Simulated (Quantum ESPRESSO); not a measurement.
# Near-edge structure at the Be K edge of Be2B (Fm-3m), part 2 of 3

What does one-electron theory with a core hole give for the Be K edge of Be2B (Fm-3m)?

Quantum ESPRESSO 7.5; X-ray absorption near-edge structure, plane-wave PAW LDA, one-electron final states by a Lanczos continued fraction.

So far. Step 2 (Ground state of the crystal): The mesh shows no gap, so the system is treated as a metal and the core electron is put at the Fermi level (neutral cell). Step 3 (Spectrum without a core hole, Be atom 2): Main maxima below 24 eV (height): 0.4 eV (0.26), 5.5 eV (1.05), 11.6 eV (1.11), 13.9 eV (1.69), 15.5 eV (2.34), 17.2 eV (2.62) and 19.9 eV (1.67). A K edge sees empty p states on the absorber.

### Step 6. The atom with a core hole

Level of this step: all-electron atom with a core hole and its PAW potential, LDA, scalar-relativistic (Quantum ESPRESSO).

The final state has one core electron fewer, so a PAW data set is made for an atom with that hole.

Be.lda-n-kjpaw-1sch.ld1.in reads:

```
&input
   title='Be', zed=4., rel=1, iswitch=3, dft='PZ',
   config='1s1 2s2 2p1'
/
&inputp
   file_pseudopw='Be.lda-n-kjpaw-1sch.UPF', author='',
   lpaw=.true.,
   pseudotype=3,
   lloc=-1,
   rcloc=0.9,
   which_augfun='PSQ',
   rmatch_augfun_nc=.true.,
   nlcc=.true.,
   new_core_ps=.true.,
   rcore=1.2,
   tm=.true.,
   zval=3,
   lgipaw_reconstruction=.true., use_paw_as_gipaw=.true.
/
4
2S  1  0  2.00  0.00  1.40  1.80  0.0
2S  2  0  0.00  6.50  1.40  1.80  0.0
2P  2  1  1.00  0.00  1.70  1.80  0.0
2P  2  1  0.00  6.30  1.70  1.80  0.0
```

The run is started by

```sh
> ld1.x < Be.lda-n-kjpaw-1sch.ld1.in > Be.lda-n-kjpaw-1sch.ld1.out
```

The log of the run:

```text
     [... banner and references ...]
PAW data will be used for GIPAW calculation
     --------------------------- All-electron run ----------------------------

     Be
     scalar relativistic calculation

     atomic number is  4.00
     dft =PZ   lsd =0 sic =0 latt =0  beta=0.20 tr2=1.0E-14
     Exchange-correlation= PZ
                           (   1   1   0   0   0   0   0)
     mesh =1041 r(mesh) = 100.85720 a.u. xmin = -7.00 dx = 0.01250
     1 Ry =  13.60569312 eV, c = 137.03599908

     n l     nl                  e(Ry)          e(Ha)          e(eV)
     1 0     1S 1( 1.00)       -10.0231        -5.0116      -136.3719
     2 0     2S 1( 2.00)        -0.6026        -0.3013        -8.1987
     2 1     2P 1( 1.00)        -0.3187        -0.1593        -4.3360

     final scf error:  9.4E-15 reached in  23 iterations

     Etot =     -20.246821 Ry,     -10.123410 Ha,    -275.472027 eV

     Ekin =      20.019801 Ry,      10.009900 Ha,     272.383262 eV
     Encl =     -46.578626 Ry,     -23.289313 Ha,    -633.734485 eV
     Eh   =       9.776597 Ry,       4.888298 Ha,     133.017373 eV
     Exc  =      -3.464592 Ry,      -1.732296 Ha,     -47.138176 eV

     normalization and overlap integrals

     s(1S/1S) =  1.000000  <r> =   0.3930  <r2> =    0.2083  r(max) =   0.2563
     s(1S/2S) = -0.000058
     s(2S/2S) =  1.000000  <r> =   2.1552  <r2> =    5.5878  r(max) =   1.6925
     s(2P/2P) =  1.000000  <r> =   2.2104  <r2> =    6.2684  r(max) =   1.5507

     ------------------------ End of All-electron run ------------------------

     --------------------- Generating PAW atomic setup --------------------

      Generating local potential from pseudized AE potential:
      Matching radius rcloc =   0.9000

[...]
(   1   1   0   0   0   0   0)
     mesh =1041 r(mesh) = 100.85720 a.u. xmin = -7.00 dx = 0.01250
     1 Ry =  13.60569312 eV, c = 137.03599908

     n l     nl                  e(Ry)          e(Ha)          e(eV)
[...]
final scf error:  9.4E-15 reached in  23 iterations

     Etot =     -20.246821 Ry,     -10.123410 Ha,    -275.472027 eV

     Ekin =      20.019801 Ry,      10.009900 Ha,     272.383262 eV
     Encl =     -46.578626 Ry,     -23.289313 Ha,    -633.734485 eV
     Eh   =       9.776597 Ry,       4.888298 Ha,     133.017373 eV
     Exc  =      -3.464592 Ry,      -1.732296 Ha,     -47.138176 eV

     normalization and overlap integrals

     s(1S/1S) =  1.000000  <r> =   0.3930  <r2> =    0.2083  r(max) =   0.2563
     s(1S/2S) = -0.000058
     s(2S/2S) =  1.000000  <r> =   2.1552  <r2> =    5.5878  r(max) =   1.6925
     s(2P/2P) =  1.000000  <r> =   2.2104  <r2> =    6.2684  r(max) =   1.5507

     ------------------------ End of All-electron run ------------------------

     ---------------------- Testing the pseudopotential ----------------------

     Be
     scalar relativistic calculation

     atomic number is  4.00   valence charge is  3.00
     dft = SLA  PZ   NOGX NOGC   lsd =0 sic =0 latt =0  beta=0.20 tr2=1.0E-14
     mesh =1041 r(mesh) = 100.85720 xmin = -7.00 dx = 0.01250

     n l     nl             e AE (Ry)        e PS (Ry)    De AE-PS (Ry)
     1 0     2S   1( 2.00)       -0.60259       -0.60259        0.00000
     2 1     2P   1( 1.00)       -0.31869       -0.31869        0.00000

     eps = 1.3E-15  iter =  3

     Etot =     -20.246821 Ry,     -10.123410 Ha,    -275.472027 eV
     Etotps =    -6.665767 Ry,      -3.332884 Ha,     -90.692381 eV

     Ekin =       5.081042 Ry,       2.540521 Ha,      69.131094 eV
     Encl =     -12.063194 Ry,      -6.031597 Ha,    -164.128116 eV
     Ehrt =       3.780977 Ry,       1.890488 Ha,      51.442811 eV
     Ecxc =      -3.464592 Ry,      -1.732296 Ha,     -47.138170 eV
     (Ecc =      -0.105260 Ry,      -0.052630 Ha,      -1.432134 eV)

     ---------------------- End of pseudopotential test ----------------------
```

The job ended after 1 s (1 MPI rank of AMD EPYC 7R43, shared host; peak memory 0.12 GiB).

Removing the core electron and adding it to the valence shell costs the free atom 117.7 eV.

### Step 7. Supercell with XCH, Be atom 2

The holes are 5.7 Å apart. The excited electron is kept in the cell, where it fills the lowest empty states and screens the hole.

scf.in reads:

```
&control
   calculation='scf', prefix='x', pseudo_dir='../pp', outdir='tmp', tprnfor=.true.
/
&system
   ibrav=0, nat=18, ntyp=3, nbnd=27
   ecutwfc=43, ecutrho=350
   occupations='smearing', smearing='mv', degauss=0.015
/
&electrons
   conv_thr=1.8e-07, electron_maxstep=120
   mixing_beta=0.5
/
ATOMIC_SPECIES
B 1.0 B.lda-n-kjpaw.UPF
Be0 1.0 Be.lda-n-kjpaw-1sch.UPF
Be 1.0 Be.lda-n-kjpaw.UPF
CELL_PARAMETERS angstrom
  2.33500000 4.67000000 2.33500000
  4.67000000 -2.33500000 -2.33500000
  -2.33500000 4.67000000 -2.33500000
ATOMIC_POSITIONS crystal
B    0.00000000 0.00000000 0.00000000
B    0.50000000 0.33333333 0.16666667
B    0.00000000 0.66666667 0.33333333
B    0.00000000 0.33333333 0.66666667
B    0.50000000 0.66666667 0.83333333
B    0.50000000 0.00000000 0.50000000
Be0  0.12500000 0.00000000 0.62500000
Be   0.62500000 0.33333333 0.79166667
Be   0.12500000 0.66666667 0.95833333
Be   0.12500000 0.33333333 0.29166667
Be   0.62500000 0.66666667 0.45833333
Be   0.62500000 0.00000000 0.12500000
Be   0.37500000 0.00000000 0.87500000
Be   0.87500000 0.33333333 0.04166667
Be   0.37500000 0.66666667 0.20833333
Be   0.37500000 0.33333333 0.54166667
Be   0.87500000 0.66666667 0.70833333
Be   0.87500000 0.00000000 0.37500000
K_POINTS automatic
5 5 5 0 0 0
```

The run is started by

```sh
> OMP_NUM_THREADS=1 mpirun --oversubscribe --bind-to none -np 4 pw.x -nk 4 -in scf.in > scf.out
```

The log of the run:

```text
     [... banner and references ...]
[banner, memory and clock lines left out]
using ibrav=0 with symmetry is DISCOURAGED, use correct ibrav instead

     G-vector sticks info

     bravais-lattice index     =            0
     lattice parameter (alat)  =      10.8084  a.u.
     unit-cell volume          =    1030.9521 (a.u.)^3
     number of atoms/cell      =           18
     number of atomic types    =            3
     number of electrons       =        43.00
     number of Kohn-Sham states=           27
     kinetic-energy cutoff     =      43.0000  Ry
     charge density cutoff     =     350.0000  Ry
     scf convergence threshold =      1.8E-07
     mixing beta               =       0.5000
     number of iterations used =            8  plain     mixing
     Exchange-correlation= SLA  PZ   NOGX NOGC
                           (   1   1   0   0   0   0   0)

     celldm(1)=  10.808399  celldm(2)=   0.000000  celldm(3)=   0.000000
     celldm(4)=   0.000000  celldm(5)=   0.000000  celldm(6)=   0.000000

     crystal axes: (cart. coord. in units of alat)
               a(1) = (   0.408248   0.816497   0.408248 )
               a(2) = (   0.816497  -0.408248  -0.408248 )
               a(3) = (  -0.408248   0.816497  -0.408248 )

     reciprocal axes: (cart. coord. in units 2 pi/alat)
               b(1) = (  0.612372  0.612372  0.612372 )
               b(2) = (  0.816497  0.000000 -0.816497 )
               b(3) = ( -0.204124  0.612372 -1.020621 )

     ../pp/B.lda-n-kjpaw.UPF
     Pseudo is Projector augmented-wave + core cor, Zval =  3.0
     Shape of augmentation charge: PSQ
     Using radial grid of 1059 points,  4 beta functions with:
[...]
ethr =  4.39E-09,  avg # of iterations =  1.9

     total energy              =    -143.96056700 Ry
     estimated scf accuracy    <       0.00000091 Ry

     iteration # 15     ecut=    43.00 Ry     beta= 0.50
     Davidson diagonalization with overlap
     ethr =  2.11E-09,  avg # of iterations =  2.9

     End of self-consistent calculation

          k = 0.0000 0.0000 0.0000 (  4961 PWs)   bands (ev):

    -4.9029  -1.7221  -1.0576  -0.9234  -0.8689  -0.6240  -0.2108   0.6811
     1.0140   1.0928   1.4003   2.1567   2.3511   3.2610   3.3843   3.8225
     3.9999   4.6764   5.0573   6.5711   6.5740   8.7603   8.7686   8.7773
     9.8594   9.8873  10.0009

     [... bands of 38 further k-points ...]

     the Fermi energy is     6.2376 ev

!    total energy              =    -143.96056707 Ry
     total all-electron energy =      -637.576607 Ry
     estimated scf accuracy    <       0.00000008 Ry
     smearing contrib. (-TS)   =       0.00047034 Ry
     internal energy E=F+TS    =    -143.96103741 Ry

     The total energy is F=E-TS. E is the sum of the following terms:
     one-electron contribution =      37.05247379 Ry
     hartree contribution      =       3.86518755 Ry
     xc contribution           =     -37.26657035 Ry
     ewald contribution        =     -75.40620108 Ry
     one-center paw contrib.   =     -72.20592732 Ry

     convergence has been achieved in  15 iterations

     Forces acting on atoms (cartesian axes, Ry/au):

     atom    1 type  1   force =     0.02598188   -0.02436087    0.02598188
     atom    2 type  1   force =    -0.00150588   -0.00189989   -0.00108452
     atom    3 type  1   force =     0.02678087    0.02672471   -0.02397730
[...]
atom   17 type  3   force =     0.00566378    0.00156523    0.00211035
     atom   18 type  3   force =     0.00088464    0.00377793    0.00088464

     Total force =     0.090246     Total SCF correction =     0.000070

     XML data file, charge density, pseudopotentials, collected wavefunctions
```

Elapsed: 53 s, on 4 MPI ranks; peak memory 0.15 GiB.

Energy with the hole: -8674.672 eV, cores included.

### Step 8. Spectrum with XCH, Be atom 2

The Lanczos recursion gives the spectrum without computing empty bands; each polarisation needs a run of its own on the full k mesh. xe0 is set between filled and empty states, and states below it are cut, here at the Fermi level, which holds the excited electron. The file of filecore holds the core orbital, taken from the hole-free data set.

xspectra.in reads:

```
&input_xspectra
   calculation='xanes_dipole', edge='K'
   prefix='x', outdir='tmp', xiabs=2, xe0=6.2376
   xonly_plot=.false., x_save_file='xanes.sav'
   xniter=3000, xcheck_conv=20, xerror=0.005
   xcoordcrys=.false., xepsilon(1)=1, xepsilon(2)=0, xepsilon(3)=0
/
&plot
   xnepoint=413, xemin=-10, xemax=45, terminator=.true., cut_occ_states=.true.
   xgamma=0.4
/
&pseudos
   filecore='../Be.wfc'
/
&cut_occ
   cut_desmooth=0.1, cut_stepl=0.05, cut_stepu=0.05, cut_ierror=1e-5
/
6 6 6 0 0 0
```

xspectra_1.in, as its differences from xspectra.in of step 8:

```diff
@@ -5,3 +5,3 @@
    xniter=3000, xcheck_conv=20, xerror=0.005
-   xcoordcrys=.false., xepsilon(1)=1, xepsilon(2)=0, xepsilon(3)=0
+   xcoordcrys=.false., xepsilon(1)=0, xepsilon(2)=1, xepsilon(3)=0
 /
```

The run is started by

```sh
> OMP_NUM_THREADS=1 mpirun --oversubscribe --bind-to none -np 4 xspectra.x -nk 4 -in xspectra.in > xspectra.out
```

The log of the run:

```text
     [... banner and references ...]
Reading input_file

     calculation: xanes_dipole

     xepsilon  [cartesian coordinates]:   1.000000   0.000000   0.000000

     xonly_plot: FALSE
        => complete calculation: Lanczos + spectrum plot

     filecore (core-wavefunction file): ../Be.wfc

     main plot parameters:
        cut_occ_states: TRUE
        gamma_mode:  constant
        -> using xgamma [eV]:  0.40
        xemin [eV]: -10.00
        xemax [eV]:  45.00
        xnepoint:  413
        xe0 [eV]:   6.237600 (energy zero read in input file)

     WARNING: variable ef_r is obsolete

                      Reading SCF save directory: x.save

     tmp/x.save/

     Exchange-correlation= PZ
                           (   1   1   0   0   0   0   0)

     G-vector sticks info

                           Getting the Fermi energy

     From SCF save directory:
        ehomo [eV]:    6.5987 (highest occupied level)
        elumo [eV]:    6.6120 (lowest occupied level)
        ef    [eV]:    6.5987

     -> ef (in eV) will be written in x_save_file

                           Energy zero of the spectrum

     -> ef will NOT be used as energy zero of the spectrum
       (because xe0 read in input file)

     G-vector sticks info

     bravais-lattice index     =            0
     lattice parameter (alat)  =      10.8084  a.u.
     unit-cell volume          =    1030.9521 (a.u.)^3
     number of atoms/cell      =           18
     number of atomic types    =            3
     number of electrons       =        43.00
     number of Kohn-Sham states=           27
     kinetic-energy cutoff     =      43.0000  Ry
     charge density cutoff     =     350.0000  Ry
     Exchange-correlation= PZ
                           (   1   1   0   0   0   0   0)

     celldm(1)=  10.808399  celldm(2)=   0.000000  celldm(3)=   0.000000
     celldm(4)=   0.000000  celldm(5)=   0.000000  celldm(6)=   0.000000

     crystal axes: (cart. coord. in units of alat)
               a(1) = (   0.408248   0.816497   0.408248 )
               a(2) = (   0.816497  -0.408248  -0.408248 )
               a(3) = (  -0.408248   0.816497  -0.408248 )

     reciprocal axes: (cart. coord. in units 2 pi/alat)
               b(1) = (  0.612372  0.612372  0.612372 )
               b(2) = (  0.816497  0.000000 -0.816497 )
               b(3) = ( -0.204124  0.612372 -1.020621 )

     ../pp/B.lda-n-kjpaw.UPF
     Pseudo is Projector augmented-wave + core cor, Zval =  3.0
     Shape of augmentation charge: PSQ
     Using radial grid of 1059 points,  4 beta functions with:
                l(1) =   0
                l(2) =   0
                l(3) =   1
                l(4) =   1
     Q(r) pseudized with 0 coefficients

     PseudoPot. #2 for Be:     Pseudo is Projector augmented-wave + core cor, Zval =  3.0

     PseudoPot. #3 for Be:     Pseudo is Projector augmented-wave + core cor, Zval =  2.0

     atomic species   valence    mass     pseudopotential
     B                 3.00     1.00000     B ( 1.00)
     Be0               3.00     1.00000     Be( 1.00)
     Be                2.00     1.00000     Be( 1.00)

      2 Sym. Ops. (no inversion) found

   Cartesian axes

     site n.     atom                  positions (alat units)
         1        B      tau(   1) = (   0.0000000   0.0000000   0.0000000  )
         2        B      tau(   2) = (   0.4082483   0.4082483   0.0000000  )
         3        B      tau(   3) = (   0.4082483  -0.0000000  -0.4082483  )
         4        B      tau(   4) = (  -0.0000000   0.4082483  -0.4082483  )
         5        B      tau(   5) = (   0.4082483   0.8164966  -0.4082483  )
         6        B      tau(   6) = (   0.0000000   0.8164966   0.0000000  )
         7        Be0    tau(   7) = (  -0.2041241   0.6123724  -0.2041241  )
         8        Be     tau(   8) = (   0.2041241   1.0206207  -0.2041241  )
         9        Be     tau(   9) = (   0.2041241   0.6123724  -0.6123724  )
        10        Be     tau(  10) = (   0.2041241   0.2041241  -0.2041241  )
[...]
12        Be     tau(  12) = (   0.2041241   0.6123724   0.2041241  )
[...]
16        Be     tau(  16) = (   0.2041241   0.6123724  -0.2041241  )
        17        Be     tau(  17) = (   0.6123724   1.0206207  -0.2041241  )
        18        Be     tau(  18) = (   0.2041241   1.0206207   0.2041241  )

     number of k points=   216  Marzari-Vanderbilt smearing, width (Ry)=  0.0150

     Number of k-points >= 100: set verbosity='high' to print them.

     Dense  grid:   113895 G-vectors     FFT dimensions: (  72,  72,  72)

     Smooth grid:    39339 G-vectors     FFT dimensions: (  45,  45,  45)

     The potential is recalculated from file :
     tmp/x.save/charge-density

     Starting wfcs are   72 atomic wfcs
     Checking if some PAW data can be deallocated...

               Reading core wavefunction file for the absorbing atom

     ../Be.wfc successfully read

                              Attributing the PAW radii
                     for the absorbing atom [units: Bohr radius]

        PAW proj 1: r_paw(l= 0)= 2.70  (1.5*r_cut)
        PAW proj 2: r_paw(l= 0)= 2.70  (1.5*r_cut)
        PAW proj 3: r_paw(l= 1)= 2.70  (1.5*r_cut)
        PAW proj 4: r_paw(l= 1)= 2.70  (1.5*r_cut)

        NB: The calculation will not necessary use all these r_paw values.
            - For a edge in the electric-dipole approximation,
              only the r_paw(l=1) values are used.
            - For a K edge in the electric-quadrupole approximation,
              only the r_paw(l=2) values are used.

            - For a L2 or L3 edge in the electric-quadrupole approximation,

              all projectors (s, p and d) are used.

                          Starting XANES calculation
                     in the electric dipole approximation

     Method of calculation based on the Lanczos recursion algorithm
        - STEP 1: Construction of a kpoint-dependent Lanczos basis,
          in which the Hamiltonian is tridiagonal (each 'iter'
          corresponds to the calculation of one more Lanczos vector)
        - STEP 2: Calculation of the cross-section as a continued fraction
          averaged over the k-points.

     ... Begin STEP 1 ...

        Radial transition matrix element(s) used in the calculation of the
        initial vector of the Lanczos basis (|tilde{phi}_abs> normalized)
        | For PAW proj. (l=1) #1: radial matrix element =   0.376091870
        | For PAW proj. (l=1) #2: radial matrix element =   0.291512799

NB: the    54 k-point are not all listed below because npool=  4
        |-------------------------------------------------------------
        ! k-point #     1:  ( 0.0000,  0.0000,  0.0000),  0.0093,   1
        |-------------------------------------------------------------
 okvan= T
        |   Norm of the initial Lanczos vector: 0.42189710E+00
        |   Estimated error at iter     20:   1.00989064
        |   Estimated error at iter     40:   0.15763029
        |   Estimated error at iter     60:   0.26000362
        |   Estimated error at iter     80:   0.11117465
        |   Estimated error at iter    100:   0.07416702
[...]
!   => CONVERGED at iter    380 with error=  0.00211417
        |-------------------------------------------------------------
        ! k-point #     2:  (-0.0340,  0.1021, -0.1701),  0.0093,   1
        |-------------------------------------------------------------
 okvan= T
        |   Norm of the initial Lanczos vector: 0.42185677E+00
[...]
!   => CONVERGED at iter    420 with error=  0.00471513
        |-------------------------------------------------------------
     [... 51 further k-points ...]
        ! k-point #    54:  ( 0.2041,  0.6124, -1.0206),  0.0093,   1
        |-------------------------------------------------------------
 okvan= T
        |   Norm of the initial Lanczos vector: 0.42179861E+00
[...]
|   Estimated error at iter    380:   0.00918120
        |   Estimated error at iter    400:   0.00803424
        |   Estimated error at iter    420:   0.00527550
        !   => CONVERGED at iter    440 with error=  0.00314781

     Results of STEP 1 successfully written in x_save_file
     x_save_file name:
     ->  xanes.sav
     x_save_file version:  2

     ... End STEP 1 ...

     ... Begin STEP 2 ...

     The spectrum is calculated using the following parameters:
        xe0 [eV]:    6.2376
        the occupied states are elimintate from the spectrum
        xemin [eV]: -10.00
        xemax [eV]:  45.00
        xnepoint:  413
        constant broadening parameter [eV]:    0.400
        Core level energy [eV]:  -111.5
         (from electron binding energy of neutral atoms in X-ray data booklet)

     Cross-section successfully written in xanes.dat

     ... End STEP 2 ...

                                END JOB XSpectra
```

It took 3.4 min on 4 MPI ranks; peak memory 0.13 GiB.

The Be K spectrum, Be atom 2, excited-electron core hole (neutral cell) (energy from the energy zero of the input (xe0, at the border of filled and empty states); intensity scaled to a mean of 1 over the first 20 eV; the points at xe0, where the cut of filled states can leave a spike, are interpolated):

```csv
E (eV),intensity
-2.0,0.04
-1.5,0.05
-1.0,0.06
-0.5,0.11
0.0,0.22
0.5,0.29
1.0,0.26
1.5,0.23
2.0,0.20
2.5,0.21
3.0,0.30
3.5,0.61
4.0,1.35
4.5,2.08
5.0,2.00
5.5,1.59
6.0,1.44
6.5,1.24
7.0,1.13
7.5,1.08
8.0,1.11
8.5,1.15
9.0,1.20
9.5,1.26
10.0,1.28
10.5,1.24
11.0,1.24
11.5,1.38
12.0,1.40
12.5,1.39
13.0,1.42
13.5,1.41
14.0,1.40
14.5,1.46
15.0,1.21
15.5,0.87
16.0,0.80
16.5,0.95
17.0,0.77
17.5,0.49
18.0,0.33
18.5,0.38
19.0,0.69
19.5,0.80
20.0,0.51
20.5,0.37
21.0,0.34
21.5,0.30
22.0,0.34
22.5,0.39
23.0,0.43
23.5,0.44
24.0,0.46
24.5,0.48
25.0,0.41
25.5,0.37
26.0,0.35
26.5,0.31
27.0,0.30
27.5,0.28
28.0,0.29
28.5,0.34
29.0,0.40
29.5,0.42
30.0,0.44
30.5,0.46
31.0,0.53
31.5,0.56
32.0,0.57
```

Main maxima below 24 eV (height): 0.4 eV (0.30), 4.7 eV (2.18), 10.2 eV (1.28), 11.8 eV (1.42), 13.2 eV (1.42), 14.4 eV (1.47) and 16.6 eV (0.95). 

The total-energy difference is 113.32 eV. One term is added: -4.44 eV, since the hole is spin-paired here and a spin-polarised one costs that much less in the free atom (computed apart). The photon energy is then 108.88 eV. The tabulated edge of the element is 111.5 eV. The functional leaves an error in such absolute values: in the free atom LDA prices this hole 1.6 eV below PBE (computed apart), and PBE is itself good to a few eV.

(Part 2 of 3 ends here.)

[Banner, clock and machine lines of the logs are left out without a mark of their own.]

[Logs are printed without paths, hosts, clocks, repeated set-up lines and the standing remarks that a program may print on its own settings, such as how far it seeks lower states.]

[Hosts, paths, dates, database ids (printed as entryN), source tags and the programs' standing remarks are cut or masked in the printed files.]

[Lists of maxima count a maximum above −3 eV only where it reaches 4 % of the highest in the window and stands out from its surroundings by 2 % of it (1.5 % where it reaches 55 %); shoulders and weaker maxima are passed over, and of the rest the first, up to two pre-edge ones and the few strongest are named.]
